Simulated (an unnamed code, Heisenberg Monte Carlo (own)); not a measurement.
**From J_ij to an ordering temperature, by hand: NiPS3**

The couplings of NiPS3 come from one DFT run. What ordering temperature do they give in mean field, and can the program's values be reproduced by hand?

Method: PBE with U = 6 eV on Ni d; plane-wave spin-polarised DFT, collinear, default PAW files, exchange couplings from one run's states, in the unnamed code.

**Measured values to reproduce.**

For Ni2P2S6, monoclinic layered (chemical vapour transport crystal), “Quasi-2D magnetic correlations in Ni2P2S6 probed by 31P NMR” (2020, arxiv:2004.05403) gives, by SQUID-VSM magnetometry: ordering temperature (Neel temperature from peak in derivative of M/H) 156 ± 2 K.

In doubt: warnings of the run leave room for a lower electronic state (unnamed code), so energies may not be the lowest and differences between runs may mislead.

**1. Starting point**

It takes space group C2/m (No. 12, monoclinic). Conventional cell: a = 5.820 Å, b = 10.084 Å, c = 6.896 Å, α = 90.00°, β = 106.22°, γ = 90.00°. Nearest to Ni lie 6 S at 2.43 to 2.44 Å. Nearest to P lie 3 S at 2.06 Å and 1 P at 2.18 Å. Nearest to S lie 1 P at 2.06 Å and 2 Ni at 2.43 to 2.44 Å. S has 1 P at 2.06 Å and 2 Ni at 2.43 to 2.44 Å nearest. S has 1 P at 2.06 Å and 2 Ni at 2.44 Å nearest. Farther neighbours and most contacts between anions are not listed.

**2. The couplings**

File input.yaml:

```yaml
crystal:
  lattice:
    - [2.909775, -5.042021, 0.0]
    - [5.81955, 10.084042, 0.0]
    - [-1.926332, 0.0, 6.62143]
  atoms:
    - { symbol: Ni, position: [0.333132, 0.333434, 0.0], spin: 1.5 }
    - { symbol: Ni, position: [0.333132, 0.833434, 0.0], spin: -1.5 }
    - { symbol: Ni, position: [0.666868, 0.166566, 0.0], spin: 1.5 }
    - { symbol: Ni, position: [0.666868, 0.666566, 0.0], spin: -1.5 }
    - { symbol: P, position: [0.055214, 0.027607, 0.164881] }
    - { symbol: P, position: [0.055214, 0.527607, 0.164881] }
    - { symbol: P, position: [0.944786, 0.472393, 0.835119] }
    - { symbol: P, position: [0.944786, 0.972393, 0.835119] }
    - { symbol: S, position: [0.076291, 0.211024, 0.229231] }
    - { symbol: S, position: [0.076291, 0.711024, 0.229231] }
    - { symbol: S, position: [0.577952, 0.4618545, 0.770769] }
    - { symbol: S, position: [0.577952, 0.9618545, 0.770769] }
    - { symbol: S, position: [0.269521, 0.1347605, 0.770654] }
    - { symbol: S, position: [0.269521, 0.6347605, 0.770654] }
    - { symbol: S, position: [0.730479, 0.3652395, 0.229346] }
    - { symbol: S, position: [0.730479, 0.8652395, 0.229346] }
    - { symbol: S, position: [0.422048, 0.0381455, 0.229231] }
    - { symbol: S, position: [0.422048, 0.5381455, 0.229231] }
    - { symbol: S, position: [0.923709, 0.288976, 0.770769] }
    - { symbol: S, position: [0.923709, 0.788976, 0.770769] }
magnetization:
  spin_polarized: true
kpoints:
  mp_grid: { grid: [6, 3, 4] }
  band_path:
    path:
      - [0.0, 0.0, 0.0]
      - [0.5, -0.5, 0.0]
      - [0.0, 0.5, 0.0]
      - [0.0, 0.0, 0.0]
      - [0.0, 0.0, 0.5]
      - [-0.5, 0.0, 0.5]
      - [0.0, 0.0, 0.0]
    npoints: 11
hamiltonian:
  xc: pbe
  hubbard:
    sites: [{ species: Ni, l: d, u_eff: 6.0, starting_ns: occupation_matrices }]
scf:
  occupations: { method: fermi_dirac, width: 0.02 }
  lower_state_search: "off"
output:
  write_bands: true
  eigenstates:
    nscf_kmesh: { grid: [6, 3, 4] }
    top_band: c123
    exchange_couplings: { magnetic: [{ species: Ni }] }
checkpoint:
  read: ground.run
```

Launch:

```console
dft run input.yaml --threads 4 --pin off --max-ram 15360MiB --backend cpu --events-out ev --progress --plain --runs-dir out
```

Numbers of over 12 decimals in the logs are rounded to 6 here.

Log:

```text
[...]
k-point 0 ↑: bands = [... 78 lower, 5.7622, 5.7794, 5.8235, 5.8716, 8.1656, 8.1863, 8.3431, 8.4026, ... 19 higher]
  k-point 1 ↑: bands = [... 78 lower, 5.7281, 5.7876, 5.8633, 5.9080, 8.1394, 8.1911, 8.3866, 8.4224, ... 19 higher]
  k-point 2 ↑: bands = [... 78 lower, 5.7204, 5.8309, 5.8600, 5.8906, 8.1294, 8.2083, 8.4118, 8.4391, ... 19 higher]
  k-point 37 ↓: bands = [... 78 lower, 5.6527, 5.7550, 5.9203, 5.9736, 8.1641, 8.1782, 8.2590, 8.2916, ... 19 higher]
Occupation matrices written to <dir>
[key lines of the parts left out:]
SCF converged after 19 iterations
Magnetization: 0.0000 μB (82.0000 up, 82.0000 down)
Free energy (F): -37204.520605 eV
Fermi energy:    7.055730 eV
```

Elapsed: 33 min, on 4 threads of Arm Neoverse V1, shared host; peak memory 5.4 GiB; 2.2 h of CPU time.

This run about the antiferromagnetic state, at constrained moments, gave the couplings below. The convention is E = −Σ J_ij e_i·e_j over ordered pairs of unit vectors, so every pair counts twice and J > 0 favours parallel moments. The Ni atoms that carry the moments see the same couplings, so one of them stands for all; s is +1 for neighbours whose moment is parallel in this state and −1 for opposed ones.

| distance (Å) | neighbours z | s | J (meV) |
| --- | --- | --- | --- |
| 3.36 | 2 | +1 | 1.63 |
| 3.36 | 1 | -1 | 1.15 |
| 5.82 | 4 | -1 | 0.209 |
| 5.82 | 2 | +1 | 0.257 |
| 6.72 | 2 | -1 | -5.79 |
| 6.72 | 1 | -1 | -5.89 |

Shells beyond 6.72 Å are left out: from this cut on the running sum stays, over the next shells, within 2.5 % of the sum out to 11.6 Å, so closeness to the program's value is partly built in; the exercise shows the formula.

**3. Mean-field temperature**

Replace the neighbours of one spin by their thermal mean, ⟨e_j⟩ = s_j m ẑ. Since each pair enters the energy twice, the spin feels E = −h e_z with h = 2 J₀ m and J₀ = Σ z s J. A classical unit vector in this field has m = L(h/k_BT), and the Langevin function starts as L(x) ≈ x/3. A solution with m ≠ 0 first appears where 2 J₀/(3 k_BT) = 1.

| distance (Å) | z × s × J | term (meV) | running J₀ (meV) | 2 J₀/3k_B (K) |
| --- | --- | --- | --- | --- |
| 3.36 | 2 × (+1) × (1.63) | 3.26 | 3.26 | 25.2 |
| 3.36 | 1 × (-1) × (1.15) | -1.15 | 2.11 | 16.3 |
| 5.82 | 4 × (-1) × (0.209) | -0.836 | 1.27 | 9.86 |
| 5.82 | 2 × (+1) × (0.257) | 0.514 | 1.79 | 13.8 |
| 6.72 | 2 × (-1) × (-5.79) | 11.6 | 13.4 | 103 |
| 6.72 | 1 × (-1) × (-5.89) | 5.89 | 19.3 | 149 |

With k_B = 0.08617 meV/K: T = 2 × 19.26 / (3 × 0.08617) = 149 K. The program, summing all shells, gives 153 K.

**4. Energies of other orders**

The energy of a collinear order is −Σ z s J a spin, with the signs s of that order. Summed by program over every pair out to 11.6 Å, against the free energies of self-consistent runs at a smearing of 0.02 eV (meV a magnetic atom, above «antiferro q=(0,1/2,0) +−+−»; q in fractions of the reciprocal vectors of the smallest cell):

| typed order | from the couplings | self-consistent | largest moment (μB) |
| --- | --- | --- | --- |
| antiferro +− | 6.12 | 5.16 | 1.50 |
| ferro ++ | 33.2 | 34.6 | 1.52 |
| antiferro q=(0,1/2,0) +−−+ | 38.8 | 39.8 | 1.52 |

**5. Summary of results**

```json
{
 "J₀ from the table": "19.3 meV",
 "mean-field temperature by hand": "149 K",
 "mean-field temperature of the program": "153 K"
}
```

What this shows: The table gives J₀ = 19.3 meV and a mean-field temperature of 149 K, 2.4 % from the program's value. Summed by distance, the neighbours at 6.72 Å support the order most, with 17.5 meV. The negative terms, 2 of 6, work against the order and lower J₀ by 1.99 meV together. The couplings miss the energies of the other orders by up to 19 %; leaving out the last 1 Å of pairs moves the sums by up to 0.0143 meV. Monte Carlo (own code) at these settings puts a heat-capacity peak at 84.3 K, with an order of 0.32 along this pattern at the lowest temperature, so the peak need not be this order's. Couplings as large as those listed do not join the spins in all three directions, so the real order hangs on weaker ones, and an isotropic model of layers or chains alone would not order above 0 K. Fluctuations lower the estimate: 77.6 K by Tyablikov, against 153 K in mean field. Possible causes of the miss against experiment: the U used is a customary value; the cell is not a measured one; classical spins order lower than quantum ones.

What this leaves open: The temperatures are classical; the common factor (S+1)/S = 2 would raise each of them, so which level comes nearest to experiment can rest on a cancellation. This exercise is set only for crystals whose listed pairs give the program's mean-field value within 4 %, so that agreement is no test of the method. Temperatures are for classical spins of fixed length. The cell is a computed entry of a database, at its computed volume; whether it is the phase that this substance takes at low temperature was not checked, so the results belong to this structure alone. The program's own search for lower states was off in the run that this rests on.

Computed beside measured:

| quantity | measured | mean field, by hand | Tyablikov |
| --- | --- | --- | --- |
| ordering temperature (K) | 156 | 149 (-4.5 %) | 78 (-50.3 %) |

Measured values from arxiv:2004.05403 (2020).

Verdict: For the ordering temperature, of the levels listed nearest comes mean field, by hand (-4.5 %, good agreement) and farthest Tyablikov (-50.3 %, a clear miss). No cell relaxation is part of this session.

[Logs and program files are shortened in this print: banners, set-up blocks, solver, clock and traceback lines can be left out without a mark of their own.]

[Logs are printed without paths, hosts, clocks, repeated set-up lines and the standing remarks that a program may print on its own settings, such as how far it seeks lower states.]

[Hosts, paths, dates, database ids (printed as entryN), source tags and the programs' standing remarks are cut or masked in the printed files.]

[Where a cell is said to come from a database of computed structures, the database is the Materials Project.]
